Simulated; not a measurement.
# λ, α²F and ρ(T) of ScOs2 (P6_3/mmc)

The plan: relax ScOs2 (P6_3/mmc), check its phonons, and, if the lattice is stable, compute its Eliashberg function and ρ(T).

Method: DFT PBEsol, scalar-relativistic, plane waves, PAW; PAW set soft_1.

The experiments to compare with:

“Superconductivity in a breathing kagome metals ROs2 (R = Sc, Y, Lu)” (2023, pmc:10550963) reports for ScOs2, by low-temperature heat capacity in field (arc-melted polycrystal): Sommerfeld coefficient γ (electronic specific heat coefficient per formula unit) 12.7 ± 0.2 mJ/(mol K²).

Report form: the programs' logs are mostly left out.

### 1. Starting point

Symmetry: P6_3/mmc, No. 194, hexagonal system. The conventional cell has a = 5.177 Å, b = 5.177 Å, c = 8.597 Å, α = 90.00°, β = 90.00°, γ = 120.00°. Nearest to Sc lie 12 Os at 3.03 to 3.08 Å and 4 Sc at 3.15 to 3.20 Å. Nearest to Os lie 6 Os at 2.49 to 2.68 Å and 6 Sc at 3.03 to 3.08 Å. Nearest to Os lie 6 Os at 2.65 Å and 6 Sc at 3.04 Å. Farther neighbours are not listed.

Coordinates:

```cif
data_structure
_symmetry_space_group_name_H-M 'P 1'
_symmetry_Int_Tables_number 1
_cell_length_a 5.1768
_cell_length_b 5.1768
_cell_length_c 8.5971
_cell_angle_alpha 90.000
_cell_angle_beta 90.000
_cell_angle_gamma 120.000
_cell_volume 199.53
loop_
_atom_site_label
_atom_site_type_symbol
_atom_site_fract_x
_atom_site_fract_y
_atom_site_fract_z
_atom_site_occupancy
Sc1 Sc 0.33333 0.66667 0.43298 1
Sc2 Sc 0.66667 0.33333 0.56702 1
Sc3 Sc 0.66667 0.33333 0.93298 1
Sc4 Sc 0.33333 0.66667 0.06702 1
Os5 Os 0.17277 0.34553 0.75000 1
Os6 Os 0.17277 0.82723 0.75000 1
Os7 Os 0.34553 0.17277 0.25000 1
Os8 Os 0.82723 0.65447 0.25000 1
Os9 Os 0.65447 0.82723 0.75000 1
Os10 Os 0.00000 0.00000 0.00000 1
Os11 Os 0.82723 0.17277 0.25000 1
Os12 Os 0.00000 0.00000 0.50000 1
```

### 2. Relaxing cell and atoms

Lattice constant and positions set the bands and the force constants, so the cell is relaxed first.

File input.yaml:

```yaml
crystal:
  lattice:
    - [5.1767744434, 0.0, 0.0]
    - [-2.5883872217, 4.4832181776, 0.0]
    - [0.0, 0.0, 8.59708894]
  atoms:
    - { symbol: Sc, position: [0.33333333, 0.66666667, 0.43298152] }
    - { symbol: Sc, position: [0.66666667, 0.33333333, 0.56701848] }
    - { symbol: Sc, position: [0.66666667, 0.33333333, 0.93298152] }
    - { symbol: Sc, position: [0.33333333, 0.66666667, 0.06701848] }
    - { symbol: Os, position: [0.17276552, 0.34553104, 0.75] }
    - { symbol: Os, position: [0.17276552, 0.82723448, 0.75] }
    - { symbol: Os, position: [0.34553104, 0.17276552, 0.25] }
    - { symbol: Os, position: [0.82723448, 0.65446896, 0.25] }
    - { symbol: Os, position: [0.65446896, 0.82723448, 0.75] }
    - { symbol: Os, position: [0.0, 0.0, 0.0] }
    - { symbol: Os, position: [0.82723448, 0.17276552, 0.25] }
    - { symbol: Os, position: [0.0, 0.0, 0.5] }
kpoints:
  mp_grid: { grid: [6, 6, 4] }
hamiltonian:
  xc: pbesol
  pseudopotentials: { kind: paw, paw: { folder: soft_1 }, xc_functional: pbe }
scf:
  occupations: { method: gaussian, width: 0.1 }
output:
  forces: true
  stress: true
  eigenvalues: true
relax:
  adjacent_minimum: "off"
  f_tol: 0.005
  max_steps: 80
  cell: { stress_tol: 0.05 }
```

Started as:

```sh
> dft run input.yaml --threads 8 --pin off --max-ram 20480MiB --backend cpu --events-out ev --progress --plain --runs-dir out
```

Wall time 21 s (8 threads of Arm Neoverse V2, shared host); peak memory 1.3 GiB; 2.6 min of CPU time.

Step by step:

| step | energy less that of the first step (eV) | largest force component (eV/Å) | pressure (GPa) | volume (Å³) |
| --- | --- | --- | --- | --- |
| 1 | 0.0000 | 0.0382 | -5.22 | 199.53 |
| 2 | 0.2288 | 0.2255 | 12.12 | 186.93 |
| 3 | -0.0729 | 0.0114 | -0.42 | 195.56 |
| 4 | -0.0735 | 0.0128 | 0.02 | 195.23 |
| 5 | -0.0735 | 0.0084 | 0.01 | 195.23 |
| 6 | -0.0735 | 0.0030 | 0.00 | 195.24 |
| 7* | -0.0717 | 0.0028 | 0.01 | 195.24 |

Relaxation steps marked * repeat the geometry before them on a plane-wave basis chosen anew for their cell, so energy and pressure can jump there. Relaxation step 2 was tried and not accepted.

The run keeps the 24 symmetry operations that it works with, so distortions that break them were not tested.

```csv
"conventional cell, symmetrised",before,after,change
a (Å),5.177,5.145,-0.6 %
b (Å),5.177,5.145,-0.6 %
c (Å),8.597,8.516,-0.9 %
volume (Å³/atom),16.63,16.27,-2.1 %
```

This step gave:

```
pressure          : 0.008791 GPa
volume per atom   : 16.27 Å³/atom
metallic on mesh  : yes
gap on the k-mesh : 0 eV
```

The largest force is now 0.0028 eV/Å and the largest stress component 0.016 GPa.

### 3. Relaxing tightly for phonons

Phonons are second derivatives about the minimum, so the remaining forces must be small: the thresholds are tightened.

File input.yaml:

```yaml
crystal:
  lattice:
    - [5.1451839872, 0.0, 0.0]
    - [-2.5725919936, 4.4558600401, 0.0]
    - [0.0, 0.0, 8.5159130204]
  atoms:
    - { symbol: Sc, position: [0.3333333333, 0.6666666667, 0.433020844] }
    - { symbol: Sc, position: [0.6666666667, 0.3333333333, 0.566979156] }
    - { symbol: Sc, position: [0.6666666667, 0.3333333333, 0.933020844] }
    - { symbol: Sc, position: [0.3333333333, 0.6666666667, 0.066979156] }
    - { symbol: Os, position: [0.1727089804, 0.3454179609, 0.75] }
    - { symbol: Os, position: [0.1727089804, 0.8272910196, 0.75] }
    - { symbol: Os, position: [0.3454179609, 0.1727089804, 0.25] }
    - { symbol: Os, position: [0.8272910196, 0.6545820391, 0.25] }
    - { symbol: Os, position: [0.6545820391, 0.8272910196, 0.75] }
    - { symbol: Os, position: [0.0, 0.0, 0.0] }
    - { symbol: Os, position: [0.8272910196, 0.1727089804, 0.25] }
    - { symbol: Os, position: [0.0, 0.0, 0.5] }
kpoints:
  mp_grid: { grid: [6, 6, 3] }
hamiltonian:
  xc: pbesol
  pseudopotentials: { kind: paw, paw: { folder: soft_1 }, xc_functional: pbe }
scf:
  occupations: { method: methfessel_paxton, width: 0.2 }
output:
  forces: true
  stress: true
  eigenvalues: true
relax:
  adjacent_minimum: "off"
  f_tol: 0.001
  max_steps: 60
  cell: { stress_tol: 0.01 }
```

Elapsed: 10 s, on 8 threads; peak memory 1.1 GiB.

Relaxation path:

```csv
step,energy less that of the first step (eV),largest force component (eV/Å),pressure (GPa),volume (Å³)
1,0.0000,0.0533,0.05,195.24
2,0.0014,0.0976,-0.09,195.32
3,-0.0006,0.0007,0.00,195.26
4,-0.0006,0.0004,0.00,195.26
5,-0.0006,0.0004,0.00,195.26
```

The log counts 1 steps on a newly chosen plane-wave basis, not all of them marked here; energy and pressure can jump at such steps. Relaxation step 2 was tried and not accepted.

| conventional cell, symmetrised | before | after | change |
| --- | --- | --- | --- |
| a (Å) | 5.145 | 5.146 | +0.0 % |
| b (Å) | 5.145 | 5.146 | +0.0 % |
| c (Å) | 8.516 | 8.515 | -0.0 % |
| volume (Å³/atom) | 16.27 | 16.27 | +0.0 % |

This step gave:

```
pressure : -7.28e-4 GPa
```

The largest force is now 3.6e-4 eV/Å and the largest stress component 0.0073 GPa, small enough for phonons.

### 4. Phonons by linear response: q 2×2×1, k 4×4×2

Before any scattering is computed, the phonons show whether the structure is a minimum.

File input.yaml:

```yaml
crystal:
  lattice:
    - [5.145736262, 0.0, 0.0]
    - [-2.572868131, 4.4563383241, 0.0]
    - [0.0, 0.0, 8.5152155545]
  atoms:
    - { symbol: Sc, position: [0.3333333333, 0.6666666667, 0.4336438347] }
    - { symbol: Sc, position: [0.6666666667, 0.3333333333, 0.5663561653] }
    - { symbol: Sc, position: [0.6666666667, 0.3333333333, 0.9336438347] }
    - { symbol: Sc, position: [0.3333333333, 0.6666666667, 0.0663561653] }
    - { symbol: Os, position: [0.1727113332, 0.3454226664, 0.75] }
    - { symbol: Os, position: [0.1727113332, 0.8272886668, 0.75] }
    - { symbol: Os, position: [0.3454226664, 0.1727113332, 0.25] }
    - { symbol: Os, position: [0.8272886668, 0.6545773336, 0.25] }
    - { symbol: Os, position: [0.6545773336, 0.8272886668, 0.75] }
    - { symbol: Os, position: [0.0, 0.0, 0.0] }
    - { symbol: Os, position: [0.8272886668, 0.1727113332, 0.25] }
    - { symbol: Os, position: [0.0, 0.0, 0.5] }
kpoints:
  mp_grid: { grid: [4, 4, 2] }
hamiltonian:
  xc: pbesol
  pseudopotentials: { kind: paw, paw: { folder: soft_1 }, xc_functional: pbe }
scf:
  occupations: { method: methfessel_paxton, width: 0.2 }
output:
  eigenvalues: true
phonons:
  method: dfpt
  qmesh: [2, 2, 1]
  temperatures: { t_max: 1000, t_step: 50 }
  qpath:
    path:
      - [[0.0, 0.0, 0.0], [0.5, 0.0, 0.0], [0.33333333, 0.33333333, 0.0], [0.0, 0.0, 0.0], [0.0, 0.0, 0.5], [0.5, 0.0, 0.5], [0.33333333, 0.33333333, 0.5], [0.0, 0.0, 0.5]]
      - [[0.5, 0.0, 0.5], [0.5, 0.0, 0.0]]
      - [[0.33333333, 0.33333333, 0.5], [0.33333333, 0.33333333, 0.0]]
    npoints: 10
```

Run time: 2.4 min. Hardware: 8 threads; peak memory 5.2 GiB.

This step gave:

```
zero point energy                                                              : 0.3501 eV/cell
share of imaginary modes in the plain interpolation between solved wavevectors : 0
highest frequency, solved or plainly interpolated                              : 261.7 cm⁻¹
Debye temperature (second moment)                                              : 310 K
```

Solved on the 2×2×1 mesh alone; all other wavevectors are interpolated, and an axis with one point has no dispersion of its own. Phonon branches along the path, in cm⁻¹:

```csv
point,branch 1,branch 2,branch 3,branch 4,branch 33,branch 34,branch 35,branch 36
Γ,0,0,0,76,240,244,261,262
halfway,38,46,80,86,242,242,258,261
M,64,71,81,81,236,243,252,261
halfway,66,83,87,88,238,244,253,259
K,68,92,92,93,239,245,255,255
halfway,44,56,86,89,242,242,258,260
Γ,0,0,0,76,240,244,261,262
halfway,26,26,51,68,241,246,259,259
A,50,50,50,50,250,250,255,255
halfway,68,68,74,74,250,250,252,252
L,81,81,90,90,240,240,253,253
halfway,90,90,91,91,242,242,252,252
H,91,91,94,94,242,242,250,250
halfway,73,73,77,77,250,250,251,251
A,50,50,50,50,250,250,255,255
jump to L,81,81,90,90,240,240,253,253
halfway,75,75,82,85,238,242,251,258
M,64,71,81,81,236,243,252,261
jump to H,91,91,94,94,242,242,250,250
halfway,77,91,91,94,240,244,253,253
K,68,92,92,93,239,245,255,255
```

Among the solved wavevectors the lowest mode, translations apart, is 64.4 cm⁻¹, so these are real on this k mesh.

### 5. Electron–phonon run: q 2×2×1, k 4×4×2, scattering 8×8×8

The cheapest meshes give a first estimate and the cost of a run.

Changes to input.yaml since step 4:

```diff
@@ -37 +37,6 @@
     npoints: 10
+  electrical_resistivity:
+    mesh: [8, 8, 8]
+    temperatures: [20.0, 50.0, 80.0, 100.0, 150.0, 200.0, 273.0, 300.0, 400.0, 500.0, 600.0, 800.0]
+  superconductivity: { mesh: [8, 8, 8], eliashberg_equations: false }
+  electron_occupations: "off"
```

Run time: 5.8 min. Hardware: 8 threads; peak memory 5.2 GiB.

This step gave:

```yaml
resistivity_at_300_k: 74.05 μΩ cm, mean of the axes
coupling_constant_lambda: 0.7692
density_of_states_at_the_fermi_level: 5.565 states/eV a spin and cell
log_mean_phonon_energy_omega_log: 15.02 meV
transport_coupling_constant_lambda_tr: 0.7647, 0.7647, 0.7407 (xx, yy, zz)
drude_plasma_energy: 3.027, 3.027, 5.236 eV (xx, yy, zz)
resistivity_times_mean_free_path: 20.04, 20.04, 5.88 × 10⁻¹⁶ Ω m² (xx, yy, zz)
second_moment_phonon_energy_omega: 16.94 meV
```

The Eliashberg function α²F has structure finer than the step of the table below, so its rows give means over 1 meV, whole bins alone (the curve runs from 0.127 to 32.3 meV). Peaks (meV: height): α²F 12.3: 1.05, 15.8: 0.818, 17.9: 0.746, 20.9: 0.393, 30.0: 0.292, 31.3: 0.188; α²F tr 12.3: 1.01, 15.8: 0.910, 17.9: 0.748, 20.9: 0.479, 29.5: 0.292, 31.3: 0.209.

The Eliashberg function α²F by phonon energy; means over each step:

| phonon energy (meV) | α²F | α²F tr |
| --- | --- | --- |
| 1 | 2.3e-5 | 0 |
| 2 | 3.0e-4 | 9.9e-5 |
| 3 | 0.00161 | 6.2e-4 |
| 4 | 0.00423 | 0.00215 |
| 5 | 0.00847 | 0.00536 |
| 6 | 0.0154 | 0.0117 |
| 7 | 0.0268 | 0.0224 |
| 8 | 0.0478 | 0.0420 |
| 9 | 0.0700 | 0.0684 |
| 10 | 0.189 | 0.168 |
| 11 | 0.382 | 0.340 |
| 12 | 0.672 | 0.651 |
| 13 | 0.439 | 0.413 |
| 14 | 0.149 | 0.146 |
| 15 | 0.318 | 0.332 |
| 16 | 0.640 | 0.671 |
| 17 | 0.351 | 0.376 |
| 18 | 0.579 | 0.568 |
| 19 | 0.244 | 0.270 |
| 20 | 0.113 | 0.129 |
| 21 | 0.312 | 0.350 |
| 22 | 0.206 | 0.218 |
| 23 | 0.177 | 0.171 |
| 24 | 0.190 | 0.173 |
| 25 | 0.101 | 0.103 |
| 26 | 0.103 | 0.112 |
| 27 | 0.0414 | 0.0425 |
| 28 | 0.0887 | 0.0888 |
| 29 | 0.229 | 0.213 |
| 30 | 0.219 | 0.207 |
| 31 | 0.0932 | 0.105 |

Resistivity, by row:

```csv
T (K),ρ_xx (μΩ cm),ρ_yy,ρ_zz,"ρ by Ziman's lowest order, mean","ρ by relaxation times, mean",within 2 % of the coarser mesh
20,0.1241,0.1241,0.05148,0.1944,0.1035,no
50,5.593,5.593,1.933,5.472,4.413,no
80,16.74,16.74,5.592,14.43,13.16,no
100,24.72,24.72,8.207,20.63,19.43,no
150,43.86,43.86,14.52,35.56,34.48,no
200,61.69,61.69,20.49,49.66,48.54,no
273,86.28,86.28,28.87,69.34,67.98,no
300,95.1,95.1,31.94,76.44,74.98,no
400,126.8,126.8,43.26,102.1,100.2,no
500,156.9,156.9,54.64,126.8,124.4,no
600,185.3,185.3,66.13,150.6,147.5,no
800,237.4,237.4,89.5,195.3,190.7,no
```

By its own test the run is not converged in the mesh. λ = 0.769 and 74.0 μΩ cm at 300 K. The run's own test puts 6 % between its two finest meshes on the component of the resistivity at 300 K that moves most, so it is not converged. By the run's own test λ moves by 138 % between its two finest scattering meshes.

(Part 1 of 2 ends here.)

[Logs are printed without paths, hosts, clocks, repeated set-up lines and the standing remarks that a program may print on its own settings, such as how far it seeks lower states.]

[Hosts, paths, dates, database ids (printed as entryN), source tags and the programs' standing remarks are cut or masked in the printed files.]
